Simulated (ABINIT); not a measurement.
# Quasiparticle gap of CsPbBr3 (Pm-3m) in ABINIT, part 2 of 3

Aim: the G0W0 gap of CsPbBr3 (Pm-3m) on PBE, step by step.

ABINIT 10.8.3; PBE and many-body steps on it, plane waves. Known limits of the many-body steps: not at the basis limit; no spin-orbit coupling; coarse k mesh.

So far. Step 2 (Ground state): The gap is direct, at (0.500, 0.500, 0.500).

### 3. Bands along the symmetry lines

Level of this step: DFT, PBE, plane waves, norm-conserving pseudopotentials (ABINIT).

Levels along a band path, at the cheap level, show where the edges lie and whether the meshes to come will hold them.

Input file run.abi:

```
acell 3*1.0 Angstrom
rprim 
  5.948630820000 0.000000000000 0.000000000000
  0.000000000000 5.948630820000 0.000000000000
  0.000000000000 0.000000000000 5.948630820000
ntypat 3
znucl 55 82 35
natom 5
typat 1 2 3 3 3
xred 
  0.000000000000 0.000000000000 0.000000000000
  0.500000000000 0.500000000000 0.500000000000
  0.500000000000 0.500000000000 0.000000000000
  0.500000000000 0.000000000000 0.500000000000
  0.000000000000 0.500000000000 0.500000000000
pp_dirpath "pseudos"
pseudos "Cs.upf, Pb.upf, Br.upf"
ecut 34
iscf -2
irdden 1
kptopt 0
nkpt 26
kpt 
  0.00000000 0.00000000 0.00000000
  0.00000000 0.12500000 0.00000000
  0.00000000 0.25000000 0.00000000
  0.00000000 0.37500000 0.00000000
  0.00000000 0.50000000 0.00000000
  0.12500000 0.50000000 0.00000000
  0.25000000 0.50000000 0.00000000
  0.37500000 0.50000000 0.00000000
  0.50000000 0.50000000 0.00000000
  0.37500000 0.37500000 0.00000000
  0.25000000 0.25000000 0.00000000
  0.12500000 0.12500000 0.00000000
  0.00000000 0.00000000 0.00000000
  0.12500000 0.12500000 0.12500000
  0.25000000 0.25000000 0.25000000
  0.37500000 0.37500000 0.37500000
  0.50000000 0.50000000 0.50000000
  0.37500000 0.50000000 0.37500000
  0.25000000 0.50000000 0.25000000
  0.12500000 0.50000000 0.12500000
  0.00000000 0.50000000 0.00000000
  0.50000000 0.50000000 0.50000000
  0.50000000 0.50000000 0.37500000
  0.50000000 0.50000000 0.25000000
  0.50000000 0.50000000 0.12500000
  0.50000000 0.50000000 0.00000000
istwfk *1
nband 48
nbdbuf 2
tolwfr 1e-08
nstep 40
prtwf 0
prtvol 0
indata_prefix "in"
outdata_prefix "out"
tmpdata_prefix "tmp"
```

Launch:

```console
$ OMP_NUM_THREADS=1 mpirun -n 4 abinit run.abi > log
```

Numbers of over 12 decimals in the logs are rounded to 6 here.

What it wrote:

```text
.Version 10.8.3 of ABINIT. v10.8.2 released Aug 2026.

 Symmetries : space group Pm -3 m (#221); Bravais cP (primitive cubic)
[... echo of the input left out ...]
== DATASET  1 ==================================================================
-   mpi_nproc: 4, omp_nthreads: 1 (-1 if OMP is not activated)

--- !DatasetInfo
iteration_state: {dtset: 1, }
dimensions: {natom: 5, nkpt: 26, mband: 48, nsppol: 1, nspinor: 1, nspden: 1, mpw: 13512, }
cutoff_energies: {ecut:  34.0, pawecutdg:  -1.0, }
electrons: {nelect:   8.20000000E+01, charge:   0.00000000E+00, occopt:   1.00000000E+00, tsmear:   1.00000000E-02, }

 Real(R)+Recip(G) space primitive vectors, cartesian coordinates (Bohr,Bohr^-1):
 R(1)= 11.2412831  0.0000000  0.0000000  G(1)=  0.0889578  0.0000000  0.0000000
 R(2)=  0.0000000 11.2412831  0.0000000  G(2)=  0.0000000  0.0889578  0.0000000
 R(3)=  0.0000000  0.0000000 11.2412831  G(3)=  0.0000000  0.0000000  0.0889578
 Unit cell volume ucvol=  1.4205210E+03 bohr^3
 Angles (23,13,12)=  9.00000000E+01  9.00000000E+01  9.00000000E+01 degrees

 getcut: wavevector=  0.0000  0.0000  0.0000  ngfft=  60  60  60
         ecut(hartree)=     34.000   => boxcut(ratio)=   2.03344

--- Pseudopotential description ------------------------------------------------
- Cs Generated using ONCVPSP code by D. R. Hamann
- 55.00000   9.00000  171031                  znucl, zion, pspdat
12 -101130 3 -1 2414                          pspcod,pspxc,lmax,lloc,mmax
     nproj     2     2     2     2
  pspatm : epsatm=   22.81663564
         --- l  ekb(1:nproj) -->
             0    6.176104    0.756334
             1    6.263084    0.786397
             2    3.737592    0.906929
[...]
pspatm: atomic psp has been read  and splines computed

- Pb Generated using ONCVPSP code by D. R. Hamann
- 82.00000  22.00000  220131                  znucl, zion, pspdat
12 -101130 3 -1 1692                          pspcod,pspxc,lmax,lloc,mmax
     nproj     2     2     2     1
  pspatm : epsatm=   27.21822286
         --- l  ekb(1:nproj) -->
[...]
3    9.337611
 pspatm: atomic psp has been read  and splines computed

- Br Generated using ONCVPSP code by D. R. Hamann
- 35.00000  17.00000  171031                  znucl, zion, pspdat
12 -101130 2 -1 1098                          pspcod,pspxc,lmax,lloc,mmax
     nproj     2     2     2     0
  pspatm : epsatm=   32.00824270
         --- l  ekb(1:nproj) -->
[...]
pspatm: atomic psp has been read  and splines computed

--------------------------------------------------------------------------------

================================================================================
 prteigrs : about to open file out_EIG
 Non-SCF case, kpt    1 (  0.00000  0.00000  0.00000), residuals and eigenvalues=
  9.70E-09  4.19E-09  6.14E-09  8.38E-09  1.32E-09  2.52E-09  5.04E-09  1.26E-09
[...]
Non-SCF case, kpt   25 (  0.50000  0.50000  0.12500), residuals and eigenvalues=
[...]
Non-SCF case, kpt   26 (  0.50000  0.50000  0.00000), residuals and eigenvalues=
[...]
-9.2962E-03 -9.2962E-03 -7.5966E-03  1.4453E-02  4.4269E-02  1.4865E-01
  1.4865E-01  2.4812E-01  2.6408E-01  2.7734E-01  2.8272E-01  2.9754E-01

--- !ResultsGS
iteration_state: {dtset: 1, }
comment   : Summary of ground state results
lattice_vectors:
- [ 11.2412831,   0.0000000,   0.0000000, ]
- [  0.0000000,  11.2412831,   0.0000000, ]
- [  0.0000000,   0.0000000,  11.2412831, ]
lattice_lengths: [  11.24128,   11.24128,   11.24128, ]
lattice_angles: [ 90.000,  90.000,  90.000, ] # degrees, (23, 13, 12)
lattice_volume:   1.4205210E+03
convergence: {deltae:  0.000E+00, res2:  0.000E+00, residm:  9.997E-09, diffor:  0.000E+00, }
etotal    :  -6.39528861E+02
entropy   :   0.00000000E+00
fermie    :   6.77689292E-02
cartesian_stress_tensor: null
pressure_GPa: null
xred      :
- [  0.0000E+00,   0.0000E+00,   0.0000E+00, Cs]
- [  5.0000E-01,   5.0000E-01,   5.0000E-01, Pb]
- [  5.0000E-01,   5.0000E-01,   0.0000E+00, Br]
- [  5.0000E-01,   0.0000E+00,   5.0000E-01, Br]
- [  0.0000E+00,   5.0000E-01,   5.0000E-01, Br]
cartesian_forces: null
force_length_stats: {min: null, max: null, mean: null, }

 Integrated electronic density in atomic spheres:
 ------------------------------------------------
 Atom  Sphere_radius  Integrated_density
[...]
================================================================================

 ----iterations are completed or convergence reached----

 Mean square residual over all n,k,spin=   63.241E-10; max=  99.969E-10
 reduced coordinates (array xred) for    5 atoms
[...]
0.500000000000      0.000000000000      0.500000000000
       0.000000000000      0.500000000000      0.500000000000

 cartesian coordinates (angstrom) at end:
    1      0.000000     0.000000     0.000000
    2      2.974315     2.974315     2.974315
    3      2.974315     2.974315     0.000000
    4      2.974315     0.000000     2.974315
    5      0.000000     2.974315     2.974315
 length scales=  1.889726125908  1.889726125908  1.889726125908 bohr
              =  1.000000000000  1.000000000000  1.000000000000 angstroms
 prteigrs : about to open file out_EIG
 Eigenvalues (hartree) for nkpt=  26  k points:
 kpt#   1, nband= 48, wtk=  1.00000, kpt=  0.0000  0.0000  0.0000 (reduced coord)
[...]
kpt#   2, nband= 48, wtk=  1.00000, kpt=  0.0000  0.1250  0.0000 (reduced coord)
[...]
kpt#   3, nband= 48, wtk=  1.00000, kpt=  0.0000  0.2500  0.0000 (reduced coord)
[...]
kpt#  25, nband= 48, wtk=  1.00000, kpt=  0.5000  0.5000  0.1250 (reduced coord)
[...]
kpt#  26, nband= 48, wtk=  1.00000, kpt=  0.5000  0.5000  0.0000 (reduced coord)
[...]
-0.07035   -0.03290   -0.01218   -0.01218   -0.00930   -0.00930   -0.00760    0.01445
   0.04427    0.14865    0.14865    0.24812    0.26408    0.27734    0.28272    0.29754

== END DATASET(S) ==============================================================
================================================================================

 -outvars: echo values of variables after computation  --------
            nband          48
             nkpt          26
          spgroup         221
 [... the other variables as echoed above ...]

 Calculation completed.
```

The job ended after 2.6 min (4 MPI ranks of Arm Neoverse V1, shared host; peak memory 0.61 GiB; 10 min of CPU time).

This step gave:

- gap: 1.690 eV
- k of the valence top: 0.5, 0.5, 0.5
- k of the conduction bottom: 0.5, 0.5, 0.5
- least direct gap: 1.690 eV

The gap is 1.690 eV, as in the run before at this level.

Electronic bands along the path, in eV, zero at the top of the highest filled band:

```tsv
point	band 38	band 39	band 40	band 41	band 42	band 43	band 44	band 45
Γ	-1.89	-1.79	-1.79	-1.79	3.19	4.35	4.35	5.09
halfway	-1.95	-1.85	-1.85	-1.79	3.72	4.32	4.72	4.77
X	-2.01	-1.89	-1.89	-1.30	2.65	4.60	5.22	5.31
halfway	-1.99	-1.92	-1.65	-1.15	2.43	3.83	5.03	5.07
M	-2.10	-2.05	-1.45	-0.64	2.20	2.20	4.91	5.34
halfway	-1.93	-1.89	-1.72	-1.68	3.89	3.98	4.41	5.03
Γ	-1.89	-1.79	-1.79	-1.79	3.19	4.35	4.35	5.09
halfway	-1.77	-1.70	-1.70	-1.68	3.73	3.73	3.75	4.66
R	-1.44	-1.44	-1.44	0.00	1.69	1.69	1.69	4.69
halfway	-1.75	-1.70	-1.60	-1.04	2.19	3.54	3.61	4.98
X	-2.01	-1.89	-1.89	-1.30	2.65	4.60	5.22	5.31
jump to R	-1.44	-1.44	-1.44	0.00	1.69	1.69	1.69	4.69
halfway	-1.69	-1.69	-1.45	-0.51	1.95	1.95	3.37	5.09
M	-2.10	-2.05	-1.45	-0.64	2.20	2.20	4.91	5.34
```

### 4. Empty states on the mesh, 2×2×2 mesh, 257 bands

The sums over transitions need many empty states on a uniform mesh; this step solves for them.

Input file run.abi:

```
acell 3*1.0 Angstrom
rprim 
  5.948630820000 0.000000000000 0.000000000000
  0.000000000000 5.948630820000 0.000000000000
  0.000000000000 0.000000000000 5.948630820000
ntypat 3
znucl 55 82 35
natom 5
typat 1 2 3 3 3
xred 
  0.000000000000 0.000000000000 0.000000000000
  0.500000000000 0.500000000000 0.500000000000
  0.500000000000 0.500000000000 0.000000000000
  0.500000000000 0.000000000000 0.500000000000
  0.000000000000 0.500000000000 0.500000000000
pp_dirpath "pseudos"
pseudos "Cs.upf, Pb.upf, Br.upf"
ecut 34
ngkpt 2 2 2
nshiftk 1
shiftk 0 0 0
kptopt 1
chksymbreak 0
iscf -2
irdden 1
istwfk *1
nband 257
nbdbuf 22
tolwfr 1e-09
nstep 60
prtvol 0
indata_prefix "in"
outdata_prefix "out"
tmpdata_prefix "tmp"
```

What it wrote:

```text
.Version 10.8.3 of ABINIT. v10.8.2 released Aug 2026.

 Symmetries : space group Pm -3 m (#221); Bravais cP (primitive cubic)
[... echo of the input left out ...]
== DATASET  1 ==================================================================
-   mpi_nproc: 4, omp_nthreads: 1 (-1 if OMP is not activated)

--- !DatasetInfo
iteration_state: {dtset: 1, }
dimensions: {natom: 5, nkpt: 4, mband: 257, nsppol: 1, nspinor: 1, nspden: 1, mpw: 13512, }
cutoff_energies: {ecut:  34.0, pawecutdg:  -1.0, }
electrons: {nelect:   8.20000000E+01, charge:   0.00000000E+00, occopt:   1.00000000E+00, tsmear:   1.00000000E-02, }

 Real(R)+Recip(G) space primitive vectors, cartesian coordinates (Bohr,Bohr^-1):
 R(1)= 11.2412831  0.0000000  0.0000000  G(1)=  0.0889578  0.0000000  0.0000000
 R(2)=  0.0000000 11.2412831  0.0000000  G(2)=  0.0000000  0.0889578  0.0000000
 R(3)=  0.0000000  0.0000000 11.2412831  G(3)=  0.0000000  0.0000000  0.0889578
 Unit cell volume ucvol=  1.4205210E+03 bohr^3
 Angles (23,13,12)=  9.00000000E+01  9.00000000E+01  9.00000000E+01 degrees

 getcut: wavevector=  0.0000  0.0000  0.0000  ngfft=  60  60  60
         ecut(hartree)=     34.000   => boxcut(ratio)=   2.03344

--- Pseudopotential description ------------------------------------------------
- Cs Generated using ONCVPSP code by D. R. Hamann
- 55.00000   9.00000  171031                  znucl, zion, pspdat
12 -101130 3 -1 2414                          pspcod,pspxc,lmax,lloc,mmax
     nproj     2     2     2     2
  pspatm : epsatm=   22.81663564
         --- l  ekb(1:nproj) -->
             0    6.176104    0.756334
             1    6.263084    0.786397
             2    3.737592    0.906929
[...]
pspatm: atomic psp has been read  and splines computed

- Pb Generated using ONCVPSP code by D. R. Hamann
- 82.00000  22.00000  220131                  znucl, zion, pspdat
12 -101130 3 -1 1692                          pspcod,pspxc,lmax,lloc,mmax
     nproj     2     2     2     1
  pspatm : epsatm=   27.21822286
         --- l  ekb(1:nproj) -->
[...]
3    9.337611
 pspatm: atomic psp has been read  and splines computed

- Br Generated using ONCVPSP code by D. R. Hamann
- 35.00000  17.00000  171031                  znucl, zion, pspdat
12 -101130 2 -1 1098                          pspcod,pspxc,lmax,lloc,mmax
     nproj     2     2     2     0
  pspatm : epsatm=   32.00824270
         --- l  ekb(1:nproj) -->
[...]
pspatm: atomic psp has been read  and splines computed

--------------------------------------------------------------------------------

================================================================================
 prteigrs : about to open file out_EIG
 Non-SCF case, kpt    1 (  0.00000  0.00000  0.00000), residuals and eigenvalues=
  2.57E-10  2.55E-10  2.78E-10  5.77E-10  1.22E-10  1.15E-10  1.78E-10  1.49E-10
  1.08E-10  1.36E-10  1.41E-10  1.72E-10  1.71E-10  1.20E-10  1.39E-10  1.82E-10
  1.88E-10  1.29E-10  1.46E-10  2.37E-10  1.57E-10  9.61E-10  1.46E-10  2.26E-10
[...]
1.69E-04
 -5.0603E+00 -2.9177E+00 -2.9177E+00 -2.9177E+00 -2.1445E+00 -2.1445E+00
 -2.1445E+00 -2.1430E+00 -2.1430E+00 -2.1430E+00 -2.1430E+00 -2.1430E+00
 -2.1430E+00 -2.1389E+00 -2.1389E+00 -2.1389E+00 -2.1389E+00 -2.1389E+00
[...]
1.9454E+00  1.9454E+00  1.9541E+00  2.0058E+00  2.0058E+00  2.0058E+00
  2.0272E+00  2.0273E+00  2.0274E+00  2.0292E+00  2.0295E+00  2.0461E+00
  2.0474E+00  2.0494E+00  2.0502E+00  2.0533E+00  2.0708E+00
 prteigrs : prtvol=0 or 1, do not print more k-points.

--- !ResultsGS
iteration_state: {dtset: 1, }
comment   : Summary of ground state results
lattice_vectors:
- [ 11.2412831,   0.0000000,   0.0000000, ]
- [  0.0000000,  11.2412831,   0.0000000, ]
- [  0.0000000,   0.0000000,  11.2412831, ]
lattice_lengths: [  11.24128,   11.24128,   11.24128, ]
lattice_angles: [ 90.000,  90.000,  90.000, ] # degrees, (23, 13, 12)
lattice_volume:   1.4205210E+03
convergence: {deltae:  0.000E+00, res2:  0.000E+00, residm:  9.987E-10, diffor:  0.000E+00, }
etotal    :  -6.39528861E+02
entropy   :   0.00000000E+00
fermie    :   6.77689292E-02
cartesian_stress_tensor: null
pressure_GPa: null
xred      :
- [  0.0000E+00,   0.0000E+00,   0.0000E+00, Cs]
- [  5.0000E-01,   5.0000E-01,   5.0000E-01, Pb]
- [  5.0000E-01,   5.0000E-01,   0.0000E+00, Br]
- [  5.0000E-01,   0.0000E+00,   5.0000E-01, Br]
- [  0.0000E+00,   5.0000E-01,   5.0000E-01, Br]
cartesian_forces: null
force_length_stats: {min: null, max: null, mean: null, }

 Integrated electronic density in atomic spheres:
 ------------------------------------------------
 Atom  Sphere_radius  Integrated_density
[...]
================================================================================

 ----iterations are completed or convergence reached----

 Mean square residual over all n,k,spin=   48.168E-11; max=  99.866E-11
 reduced coordinates (array xred) for    5 atoms
[...]
0.500000000000      0.000000000000      0.500000000000
       0.000000000000      0.500000000000      0.500000000000

 cartesian coordinates (angstrom) at end:
    1      0.000000     0.000000     0.000000
    2      2.974315     2.974315     2.974315
    3      2.974315     2.974315     0.000000
    4      2.974315     0.000000     2.974315
    5      0.000000     2.974315     2.974315
 length scales=  1.889726125908  1.889726125908  1.889726125908 bohr
              =  1.000000000000  1.000000000000  1.000000000000 angstroms
 prteigrs : about to open file out_EIG
 Eigenvalues (hartree) for nkpt=   4  k points:
 kpt#   1, nband=257, wtk=  0.12500, kpt=  0.0000  0.0000  0.0000 (reduced coord)
[...]
1.94538    1.94538    1.95413    2.00580    2.00580    2.00583    2.02723    2.02732
   2.02740    2.02915    2.02954    2.04610    2.04741    2.04938    2.05019    2.05328
   2.07084
 prteigrs : prtvol=0 or 1, do not print more k-points.

== END DATASET(S) ==============================================================
================================================================================

 -outvars: echo values of variables after computation  --------
            nband         257
             nkpt           4
          spgroup         221
 [... the other variables as echoed above ...]

 Calculation completed.
```

Wall time 3.7 min (4 MPI ranks); peak memory 0.64 GiB; 15 min of CPU time.

Numbers from this step:

```
gap                                                           : 1.690 eV
k of the valence top                                          : 0.5, 0.5, 0.5
k of the conduction bottom                                    : 0.5, 0.5, 0.5
least direct gap                                              : 1.690 eV
k points computed                                             : 4
lowest point of the top converged band, above the valence top : 48.39 eV
```

On this mesh the gap is 1.690 eV.

### 5. Screening, 2×2×2 mesh, 235 bands, screening to 130.6 eV

The RPA dielectric matrix is built and inverted for each q.

This step: RPA screening on PBE, plane waves, norm-conserving pseudopotentials.

run.abi: that of step 4 with these lines changed.

```diff
@@ -23,10 +23,11 @@
 chksymbreak 0
-iscf -2
-irdden 1
 istwfk *1
-nband 257
-nbdbuf 22
-tolwfr 1e-09
-nstep 60
-prtvol 0
+occopt 1
+irdwfk 1
+optdriver 3
+nband 235
+ecuteps 4.8
+inclvkb 2
+awtr 1
+symchi 1
 indata_prefix "in"
```

What it wrote:

```text
.Version 10.8.3 of ABINIT. v10.8.2 released Aug 2026.

 Symmetries : space group Pm -3 m (#221); Bravais cP (primitive cubic)
[... echo of the input left out ...]
== DATASET  1 ==================================================================
-   mpi_nproc: 4, omp_nthreads: 1 (-1 if OMP is not activated)

--- !DatasetInfo
iteration_state: {dtset: 1, }
dimensions: {natom: 5, nkpt: 4, mband: 235, nsppol: 1, nspinor: 1, nspden: 1, mpw: 13512, }
cutoff_energies: {ecut:  34.0, pawecutdg:  -1.0, }
electrons: {nelect:   8.20000000E+01, charge:   0.00000000E+00, occopt:   1.00000000E+00, tsmear:   1.00000000E-02, }

 SCREENING: Calculation of the susceptibility and dielectric matrices

 Based on a program developped by R.W. Godby, V. Olevano, G. Onida, and L. Reining.
 Incorporated in ABINIT by V. Olevano, G.-M. Rignanese, and M. Torrent.
.Using double precision arithmetic ; gwpc =  8

[... cell and pseudopotentials left out ...]
--------------------------------------------------------------------------------

 ==== K-mesh for the wavefunctions ====
 Number of points in the irreducible wedge :     4
[... list of points left out ...]
 Together with 48 symmetry operations and time-reversal symmetry
 yields     8 points in the full Brillouin Zone.

 ==== Q-mesh for the screening function ====
 Number of points in the irreducible wedge :     4
[... list of points left out ...]
 Together with 48 symmetry operations and time-reversal symmetry
 yields     8 points in the full Brillouin Zone.

 setmesh: FFT mesh size selected  =    45x   45x   45
          total number of points  =        91125

 vcoul_init : cutoff-mode = AUXILIARY_FUNCTION
 q-points for optical limit:   1
     1)      0.000010    0.000020    0.000030

- screening: taking advantage of time-reversal symmetry
- Maximum band index for partially occupied states nbvw = 41
- Remaining bands to be divided among processors   nbcw = 194
- Number of bands treated by each node ~48

 Number of electrons calculated from density =   82.0000; Expected =   82.0000
 average of density, n =  0.057725
 r_s =    1.6051
 omega_plasma =   23.1760 [eV]

 calculating chi0 at frequencies [eV] :
  1    0.000000E+00    0.000000E+00
  2    0.000000E+00    2.317601E+01

--------------------------------------------------------------------------------
  q-point number  1        q = ( 0.000000, 0.000000, 0.000000) [r.l.u.]
--------------------------------------------------------------------------------
[... chi0 elements left out ...]
 For q-point:  0.000010 0.000020 0.000030
  dielectric constant =   9.0798
  dielectric constant without local fields =  10.3044

  Average fulfillment of the sum rule on Im[epsilon] for q-point    1 :     54.32  [%]
[... wings left out ...]
  q-point number  2        q = ( 0.500000, 0.000000, 0.000000) [r.l.u.]
--------------------------------------------------------------------------------
[... chi0 elements left out ...]
  Average fulfillment of the sum rule on Im[epsilon] for q-point    2 :     58.85  [%]

 [... 2 further q-points ...]
```

The job ended after 3.3 min (4 MPI ranks; peak memory 3.3 GiB; 13 min of CPU time).

This step gave:

```
ε∞ with local fields, on this mesh, along the program's q direction : 9.080
the same without local fields                                       : 10.30
plasma frequency                                                    : 23.18 eV
plane waves in the screening matrix                                 : 739
```

Local fields lower ε∞ by 12 %. On a Γ-centred mesh this coarse the value itself is usually too large, while a short band sum pulls it down.

(Part 2 of 3 ends here.)

[Paths, hosts, dates, memory and timing lines, banners, echoed tables and standing remarks are left out of the program output.]

[Logs are printed without paths, hosts, clocks, repeated set-up lines and the standing remarks that a program may print on its own settings, such as how far it seeks lower states.]

[Runs of the session that timed out or met a known fault of the program may be left out.]

[Hosts, paths, dates, database ids (printed as entryN), source tags and the programs' standing remarks are cut or masked in the printed files.]

[G0W0 gaps are taken among the corrected bands and points alone; a level outside them can change the order at an edge.]

[Where the unnamed code stands beside ABINIT at settings called matched, ABINIT's density can come from a denser mesh and the files from another edition; pairs whose starting gaps differed by over 0.03 eV were left out, so agreement reads better than it is.]
